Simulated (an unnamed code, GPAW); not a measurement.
# Optical response of a layer of CdCl2 (model structure), part 2 of 2

Wanted: the polarisability per area and the absorbance of a CdCl2 (model structure) sheet. The structure is a model built here, which may or may not match a known phase. The cell is first relaxed with the unnamed code.

GPAW 26.7.0; DFT, PBE, plane-wave PAW (GPAW data sets), scalar-relativistic, RPA, optical limit.

So far: Set-up; Relaxation.

## (3) Ground state

The self-consistent density comes first; it also tells whether there is a gap, which decides the occupations and the need for a Drude term.

This step: DFT, PBE, plane-wave PAW (GPAW data sets), scalar-relativistic, ground state (GPAW 26.7.0).

The cell differs from the one that the last finished run ended in (c 29.459 → 18.668 Å).

The input, gs.py:

```python
from ase import Atoms
from ase.dft.bandgap import bandgap
from gpaw import GPAW, PW, FermiDirac

atoms = Atoms(['Cd', 'Cl', 'Cl'],
              cell=[[4.074812742000, 0.000000000000, 0.000000000000],
                    [0.000000000000, 4.074812742000, 0.000000000000],
                    [0.000000000000, 0.000000000000, 18.667500000000]],
              scaled_positions=[[0.000000000000, 0.000000000000, 0.500000000000],
                                [0.500000000000, 0.000000000000, 0.578401323300],
                                [1.000000000000, 0.500000000000, 0.421598676700]],
              pbc=[True, True, False])
atoms.calc = GPAW(mode=PW(500), xc='PBE', kpts={'size': (6, 6, 1), 'gamma': True},
                  occupations=FermiDirac(0.05), maxiter=150, txt='gs.txt')
print('energy (eV)', atoms.get_potential_energy())
print('Fermi level (eV)', atoms.calc.get_fermi_level())
print('valence electrons', atoms.calc.get_number_of_electrons())
print('gap (eV)', bandgap(atoms.calc, output=None)[0])
print('direct gap (eV)', bandgap(atoms.calc, direct=True, output=None)[0])
atoms.calc.write('gs.gpw')
```

Run with:

```console
OMP_NUM_THREADS=1 python gs.py
```

Numbers of over 12 decimals in the logs are rounded to 6 here.

The log of the run:

```text
__  _  _
 | _ |_)|_||  |
 |__||  | ||/\| - 26.7.0

Versions:
  Python: 3.12.14
  ASE:    3.29.0
  Numpy:  2.5.5
  Scipy:  1.18.1
  Libxc:  7.0.0

Input parameters:
  mode=PW(ecut=500.0),
  kpts=MonkhorstPack(size=(6, 6, 1), gamma=True),
  maxiter=150,
  occupations=Occupations(name='fermi-dirac', width=0.05, fixmagmom=False),
  xc=XC(name='PBE')

Diagonalizing LCAO Hamiltonian
Converting LCAO to pw mode
    .---------.
   /|         |
  / |         |
 *  |         |
 |  |         |
 |  |         |
 |  |         |
 |  |         |
 |  |         |
 |  |         |
 |  |         |
 |  |         |
 |  |         |
 |  | Cl      |
 Cd |         |
 |Cl|         |
 |  |         |
 |  |         |
 |  |         |
 |  |         |
 |  |         |
 |  |         |
 |  |         |
 |  .---------.
 | /         /
 |/         /
 *---------*

Atoms  # Å, Bohr magnetons
|   | symbol |        x |        y |         z |    initial magnetic moments |
| 0 |     Cd | 0.000000 | 0.000000 |  9.333750 | ( 0.0000,  0.0000,  0.0000) |
| 1 |     Cl | 2.037406 | 0.000000 | 10.797307 | ( 0.0000,  0.0000,  0.0000) |
| 2 |     Cl | 4.074813 | 2.037406 |  7.870193 | ( 0.0000,  0.0000,  0.0000) |

Unit cell  # Å
| periodic |        x |        y |         z |   lengths |    angles |
|      yes | 4.074813 | 0.000000 |  0.000000 |  4.074813 | 90.000000 |
|      yes | 0.000000 | 4.074813 |  0.000000 |  4.074813 | 90.000000 |
|       no | 0.000000 | 0.000000 | 18.667500 | 18.667500 | 90.000000 |

Number of symmetries: 8
Symmetry operations  # r_c * U_cc + t_c -> r_c
|   | kind |            matrix            |
| 0 |  E   |  1, 0, 0,  0, 1, 0,  0, 0, 1 |
| 1 |  σ   |  1, 0, 0,  0,-1, 0,  0, 0, 1 |
| 2 |  C2  |  0, 1, 0,  1, 0, 0,  0, 0,-1 |
| 3 |  S4  |  0, 1, 0, -1, 0, 0,  0, 0,-1 |
| 4 |  S4  |  0,-1, 0,  1, 0, 0,  0, 0,-1 |
| 5 |  C2  |  0,-1, 0, -1, 0, 0,  0, 0,-1 |
| 6 |  σ   | -1, 0, 0,  0, 1, 0,  0, 0, 1 |
| 7 |  C2  | -1, 0, 0,  0,-1, 0,  0, 0, 1 |

BZ-sampling:
  Number of BZ points: 36
  Number of IBZ points: 10

  Monkhorst-Pack size: [6, 6, 1]
  Monkhorst-Pack shift: [0.083333, 0.083333, 0.0]

K-points  # in reciprocal-cell coordinates
|   |                                coordinates |     weight |
| 0 | (  0.00000000,   0.00000000,   0.00000000) | 0.02777778 |
| 1 | (  0.16666667,   0.00000000,   0.00000000) | 0.11111111 |
| 2 | (  0.16666667,   0.16666667,   0.00000000) | 0.11111111 |
| 3 | (  0.33333333,   0.00000000,   0.00000000) | 0.11111111 |
| 4 | (  0.33333333,   0.16666667,   0.00000000) | 0.22222222 |
| 5 | (  0.33333333,   0.33333333,   0.00000000) | 0.11111111 |
| 6 | (  0.50000000,   0.00000000,   0.00000000) | 0.05555556 |
| 7 | (  0.50000000,   0.16666667,   0.00000000) | 0.11111111 |
| 8 | (  0.50000000,   0.33333333,   0.00000000) | 0.11111111 |
| 9 | (  0.50000000,   0.50000000,   0.00000000) | 0.02777778 |

Plane wave coefficients: 7949
Cutoff: 500.0 eV

Spin-components: 1 (collinear spins)
Bands:           17
Projectors:      16
Spin-degeneracy: 2
Datatype:        complex128

Parallelization:
  kpt:    1
  domain: 1
  band:   1

Density:
  Valence electrons: 26.0
  Components: 1
  Grid points: [24 24 98]
  Charge: 0.0  # |e|

Potential:
  Grid points: [24 24 98]

species:
  Cd:
    name:    Cadmium
    id:
    Z:       48.0
    valence: 12
    core:    36
    charge:  0.0  # [|e|]
    compensation charges:
      type: gauss
      rc: 0.38  # [Å]
      lmax: 2
    cutoffs:
      filter: 2.12  # [Å]
      core: 2.62  # [Å]
    projectors
    | kind |    occ | energy [eV] | rcut [Å] |
    |   5s |  2.000 |      -5.655 |    1.191 |
    |   5p |  0.000 |      -1.186 |    1.228 |
    |   4d | 10.000 |     -11.739 |    1.164 |
    |    s |        |      21.556 |    1.191 |
    |    p |        |      26.026 |    1.228 |
    |    d |        |      15.473 |    1.164 |

    Using partial waves for Cd as LCAO basis

  Cl:
    name:    Chlorine
    id:
    Z:       17.0
    valence: 7
    core:    10
    charge:  0.0  # [|e|]
    compensation charges:
      type: gauss
      rc: 0.25  # [Å]
      lmax: 2
    cutoffs:
      filter: 1.40  # [Å]
      core: 1.49  # [Å]
    projectors
    | kind |    occ | energy [eV] | rcut [Å] |
    |   3s |  2.000 |     -20.689 |    0.794 |
    |   3p |  5.000 |      -8.594 |    0.794 |
    |    s |        |       6.523 |    0.794 |
    |    p |        |      18.617 |    0.794 |
    |    d |        |       0.000 |    0.794 |

    Using partial waves for Cl as LCAO basis

Reference energy: -177283.017128  # eV

eigensolver:
  PPCG
  Converge bands: occupied
  niter=2

density mixing:
  MSR1-Mixer
  Pratt-step length: 0.05
  Maximum mixing coefficient: 0.75
  Old densities: 10
  SVD Regularization: 0.005
  Good broyden scale: 1.0
  Trust region scale: 1.0
  Backstep threshold: 4.0
  History deletion threshold: 6.0
  Fourier metric: weight=20.0, sigma=0.015

occupation numbers:
  Fermi-Dirac:
    width: 0.0500  # eV

poisson solver:
  ecut: 4000.0  # eV

xc functional:
  name: PBE with 2 nearest neighbor stencil

convergence criteria:
- Maximum [total energy] change in last 3 cyles: 0.0005 eV / valence electron
- Maximum integral of absolute [dens]ity change: 0.0001 electrons / valence electron
- Maximum integral of absolute [eigenst]ate change: 4e-08 eV^2 / valence electron
maximum number of iterations: 150

SCF iterations
|iter     |      energy | eigst |  dens |
|iter:   1||   -8.459695 | -0.61 |       |
|iter:   2||   -8.296898 | -1.75 | -1.16 |
|iter:   3||   -7.702531 | -1.11 | -1.20 |
|iter:   4||   -7.693296 | -2.40 | -1.73 |
|iter:   5||   -7.693811c| -3.77 | -2.18 |
|iter:   6||   -7.693828c| -4.42 | -2.79 |
|iter:   7||   -7.693837c| -5.59 | -3.38 |
|iter:   8||   -7.693837c| -7.00 | -4.11c|
|iter:   9||   -7.693837c| -7.54c| -4.47c|

Converged in 9 steps
Energy contributions relative to reference atoms: (reference = -177283.017128)

Energy contributions:
  Kinetic:          20.898447
  Coulomb:         -19.514155
  Zero:              0.052452
  External:          0.000000
  Xc:               -9.130581
  Entropy:          -0.000000
  Spinorbit:         0.000000
  ----------------------------
  Free energy:      -7.693837
  Extrapolated:     -7.693837

dipole moment: (-28.556630, -28.556630, -0.000022)  # |e|*Ang

Fermi level: -3.690
Eigenvalues  # (at kpt = [0.000, 0.000, 0.000])
| band index |      eig [eV] | occ [0-2] |
|          0 |       -18.807 |     2.000 |
|        ... |               |           |
|          5 |       -11.841 |     2.000 |
|          6 |       -11.653 |     2.000 |
|          7 |        -7.820 |     2.000 |
|          8 |        -6.658 |     2.000 |
|          9 |        -6.658 |     2.000 |
|         10 |        -5.995 |     2.000 |
|         11 |        -5.717 |     2.000 |
|         12 |        -5.717 |     2.000 |
|         13 |        -2.079 |     0.000 |
|         14 |         0.283 |     0.000 |
|         15 |         1.869 |     0.000 |
|         16 |         2.058 |     0.000 |

Gap: 3.638 eV
Transition (v -> c):
  (s=0, k=0, n=12, [0.00, 0.00, 0.00]) -> (s=0, k=0, n=13, [0.00, 0.00, 0.00])
No difference between direct/indirect transitions
vacuum-level: 2.241  # V

--- standard output ---
energy (eV) -7.693837
Fermi level (eV) -3.690209
valence electrons 26.0
gap (eV) 3.638121
direct gap (eV) 3.638121
```

Read-outs, printed or worked out from the files:

- energy: -7.694 eV
- Fermi energy: -3.690 eV
- gap on the k-mesh: 3.638 eV
- direct gap on the mesh: 3.638 eV
- electrons: 26

There is a gap, 3.64 eV on this mesh (points off the mesh can give less), so no carriers' term is needed.

## (4) Bands for the response

At the fixed density, many empty bands are solved on the mesh of the response, since the spectrum sums over them.

This step: DFT, PBE, plane-wave PAW (GPAW data sets), scalar-relativistic, bands at fixed density (GPAW 26.7.0).

The input, nscf.py:

```python
from ase.dft.bandgap import bandgap
from gpaw import GPAW, FermiDirac

calc = GPAW('gs.gpw').fixed_density(kpts={'size': (16, 16, 1), 'gamma': True}, nbands=65, convergence={'bands': 59},
                                    occupations=FermiDirac(0.001), txt='nscf.txt')
print('gap (eV)', bandgap(calc, output=None)[0])
print('direct gap (eV)', bandgap(calc, direct=True, output=None)[0])
print('top band over the Fermi level (eV)', min(calc.get_eigenvalues(kpt=k)[58] for k in range(len(calc.get_ibz_k_points()))) - calc.get_fermi_level())
calc.write('full.gpw', mode='all')
```

Run with:

```console
OMP_NUM_THREADS=1 python nscf.py
```

The log of the run:

```text
Diagonalizing LCAO Hamiltonian
Converting LCAO to pw mode
convergence criteria:
- Maximum integral of absolute [eigenst]ate change: 4e-08 eV^2 / valence electron
maximum number of iterations: 150

SCF iterations
|iter     |      energy | eigst |  dens |
|iter:   1||             | +3.67 |       |
|iter:   2||             | +2.25 |       |
|iter:   3||             | +1.27 |       |
|iter:   4||             | +0.11 |       |
|iter:   5||             | -0.90 |       |
|iter:   6||             | -1.71 |       |
|iter:   7||             | -2.46 |       |
|iter:   8||             | -3.15 |       |
|iter:   9||             | -3.81 |       |
|iter:  10||             | -4.43 |       |
|iter:  11||             | -5.01 |       |
|iter:  12||             | -5.56 |       |
|iter:  13||             | -6.12 |       |
|iter:  14||             | -6.61 |       |
|iter:  15||             | -7.05 |       |
|iter:  16||             | -7.48c|       |
SCF steps: 16
  __  _  _
 | _ |_)|_||  |
 |__||  | ||/\| - 26.7.0

Versions:
  Python: 3.12.14
  ASE:    3.29.0
  Numpy:  2.5.5
  Scipy:  1.18.1
  Libxc:  7.0.0

Input parameters:
  mode=PW(ecut=500.0),
  convergence={'bands': 59},
  gpts=array([24, 24, 98]),
  kpts=MonkhorstPack(size=(16, 16, 1), gamma=True),
  maxiter=150,
  nbands=65,
  occupations=Occupations(name='fermi-dirac', width=0.001, fixmagmom=False),
  parallel={},
  xc=XC(name='PBE')

--- standard output ---
gap (eV) 3.638121
direct gap (eV) 3.638121
top band over the Fermi level (eV) 18.200076
```

## (5) Dielectric function, RPA

Local fields let the induced charge screen the field inside the cell, which as a rule lowers ε, most along directions where the density is uneven.

This step: DFT, PBE, plane-wave PAW (GPAW data sets), scalar-relativistic, RPA, optical limit (GPAW 26.7.0).

The input, df.py:

```python
from gpaw.response.df import DielectricFunction

df = DielectricFunction('full.gpw', frequencies={'type': 'nonlinear', 'domega0': 0.03, 'omega2': 8},
                        ecut=30,
                        eta=0.1,
                        nbands=59,
                        truncation='2D',
                        txt='df.txt')
for direction in ['x', 'z']:
    df.get_polarizability(xc='RPA', direction=direction, filename=f'df_{direction}.csv')
```

Run with:

```console
OMP_NUM_THREADS=1 python df.py
```

The log of the run:

```text
Using integrator: PointIntegrator
NonLinearFrequencyDescriptor(from 0.000 to 35.033 eV, 416 points)
Nonperiodic BCs:  [False False  True]
Using integrator: PointIntegrator
NonLinearFrequencyDescriptor(from 0.000 to 35.033 eV, 416 points)
Nonperiodic BCs:  [False False  True]

Calculating chi0 body with:
    Ground state adapter containing:
    Number of spins: 1
    Number of kpoints: 256
    Number of irreducible kpoints: 45
    Number of completely occupied states: 13
    Number of partially occupied states: 13

    Linear response parametrization:
    q_c: [0.0, 0.0, 0.0]
    Number of frequency points: 416
    Planewave cutoff: 30.0
    Number of bands: 59
    Number of planewaves: 113
    Broadening (eta): 0.1

Integrating chi0 body.

Symmetries of q_c:
    Direct symmetries (Uq -> q): 8
    Indirect symmetries (TUq -> q): 8
In total 16 allowed symmetries.

45 groups of equivalent kpoints. 82.421875% reduction.

Integral kind: spectral function

Calculating chi0 optical extensions with:
    Ground state adapter containing:
    Number of spins: 1
    Number of kpoints: 256
    Number of irreducible kpoints: 45
    Number of completely occupied states: 13
    Number of partially occupied states: 13

    Linear response parametrization:
    Number of frequency points: 416
    Planewave cutoff: 30.0
    Number of bands: 59
    Number of planewaves: 113
    Broadening (eta): 0.1
Integrating chi0 head and wings.

Symmetries of q_c:
    Direct symmetries (Uq -> q): 8
    Indirect symmetries (TUq -> q): 8
In total 16 allowed symmetries.

45 groups of equivalent kpoints. 82.421875% reduction.

Integral kind: spectral function wings
```

This step gave:

| Property | Result |
| --- | --- |
| static polarisability along x | 0.8035 Å |
| strongest absorbance peak | 8.185 eV |
| peak absorbance | 6.566 % |

The absorbance of the free sheet, E ∥ x has structure finer than the step of the table below, so its rows give means over 0.5 eV, whole bins alone (the curve runs from 0 to 18.2 eV). Peaks (eV: height): 5.42: 4.60, 6.99: 3.56, 8.21: 6.54, 10.95: 6.49, 12.83: 5.15, 15.63: 4.08.

Values under the direct gap are tails of Lorentzian lines. Table of absorbance of the free sheet, E ∥ x by photon energy; means over each step:

photon energy (eV), absorbance of the free sheet, E ∥ x (%) and a bar:
```
      0.5       0.00 
      1.0       0.00 
      1.5       0.01 
      2.0       0.01 
      2.5       0.03 
      3.0       0.06 
      3.5       0.44 ##
      4.0       1.36 ######
      4.5       1.73 ########
      5.0       2.60 ############
      5.5       3.92 ###################
      6.0       2.58 ############
      6.5       2.42 ############
      7.0       3.05 ###############
      7.5       3.17 ###############
      8.0       5.52 ##########################
      8.5       5.02 ########################
      9.0       4.83 #######################
      9.5       4.32 #####################
     10.0       5.21 #########################
     10.5       5.63 ###########################
     11.0       6.29 ##############################
     11.5       5.25 #########################
     12.0       4.14 ####################
     12.5       4.61 ######################
     13.0       4.95 ########################
     13.5       4.34 #####################
     14.0       3.93 ###################
     14.5       3.10 ###############
     15.0       3.37 ################
     15.5       3.86 ##################
     16.0       3.50 #################
     16.5       3.22 ###############
     17.0       3.15 ###############
     17.5       3.11 ###############
```

The Im polarisability per area has structure finer than the step of the table below, so its rows give means over 0.5 eV, whole bins alone (the curve runs from 0 to 18.2 eV). Peaks (eV: height): E ∥ x 5.37: 1.40, 6.99: 0.830, 8.15: 1.34, 10.95: 0.996; E ∥ z 12.92: 0.383, 17.50: 0.515.

Values under the direct gap are tails of Lorentzian lines. Table of Im polarisability per area by photon energy; means over each step:

```csv
photon energy (eV),E ∥ x (Å),E ∥ z (Å)
0.5,0.00176,1.7e-4
1.0,0.00374,3.5e-4
1.5,0.00624,5.5e-4
2.0,0.00986,8.0e-4
2.5,0.0162,0.00114
3.0,0.0324,0.00169
3.5,0.192,0.00328
4.0,0.542,0.0174
4.5,0.611,0.0315
5.0,0.837,0.0395
5.5,1.17,0.0643
6.0,0.695,0.0745
6.5,0.600,0.0650
7.0,0.706,0.0354
7.5,0.685,0.0298
8.0,1.15,0.0712
8.5,0.978,0.0999
9.0,0.887,0.101
9.5,0.747,0.135
10.0,0.863,0.123
10.5,0.893,0.151
11.0,0.960,0.193
11.5,0.759,0.227
12.0,0.565,0.223
12.5,0.607,0.247
13.0,0.630,0.360
13.5,0.527,0.347
14.0,0.459,0.337
14.5,0.347,0.298
15.0,0.365,0.304
15.5,0.407,0.289
16.0,0.357,0.310
16.5,0.317,0.328
17.0,0.300,0.414
17.5,0.289,0.491
```

Re polarisability per area against photon energy:

```csv
photon energy (eV),E ∥ x (Å),E ∥ z (Å)
0.0,0.803,0.274
0.5,0.808,0.275
1.0,0.821,0.276
1.5,0.846,0.278
2.0,0.885,0.281
2.5,0.947,0.286
3.0,1.06,0.293
3.5,1.32,0.304
4.0,1.17,0.322
4.5,1.14,0.319
5.0,1.16,0.325
5.5,0.446,0.327
6.0,0.336,0.301
6.5,0.519,0.291
7.0,0.541,0.290
7.5,0.773,0.339
8.0,0.728,0.384
8.5,0.184,0.361
9.0,0.160,0.368
9.5,0.213,0.348
10.0,0.307,0.359
10.5,0.0925,0.412
11.0,-0.0481,0.368
11.5,-0.308,0.401
12.0,-0.150,0.339
12.5,-0.0557,0.432
13.0,-0.202,0.337
13.5,-0.210,0.297
14.0,-0.286,0.243
14.5,-0.194,0.211
15.0,-0.123,0.244
15.5,-0.121,0.239
16.0,-0.181,0.253
16.5,-0.163,0.277
17.0,-0.126,0.287
17.5,-0.133,0.164
18.0,-0.0746,0.0645
```

## (6) What came out

```yaml
static_polarisability_along_x: 0.803 Å
strongest_absorbance_peak: 8.18 eV
peak_absorbance: 6.57 %
```

At this level (PBE, RPA) the CdCl2 sheet has a static in-plane polarisability of 0.80 Å and absorbs 0.0 % of green light at normal incidence. In the base run the highest peak of the absorbance is 6.6 % of normally incident light, at 8.18 eV (E ∥ x, up to 18 eV). On the mesh the gap is 3.64 eV and the least direct gap 3.64 eV. Excitons and phonon-assisted transitions are missing; PBE gaps are as a rule too small, which pulls the onset down and the polarisability up. The sum runs over mesh points, so small or evenly spaced maxima can still be ripples of the mesh. The curves end at 18 eV, about where the summed bands run out. GPAW gives the polarisability directly, with the Coulomb interaction cut off across the sheet. In this version of GPAW the matrix elements of the optical limit are incomplete, which can lower ε − 1 by up to a tenth where first-row anions or d states rule, and shift it by more in d metals.

[Machine, clock and banner lines and Python warnings are left out of the logs.]

[Logs are printed without paths, hosts, clocks, repeated set-up lines and the standing remarks that a program may print on its own settings, such as how far it seeks lower states.]

[Hosts, paths, dates, database ids (printed as entryN), source tags and the programs' standing remarks are cut or masked in the printed files.]
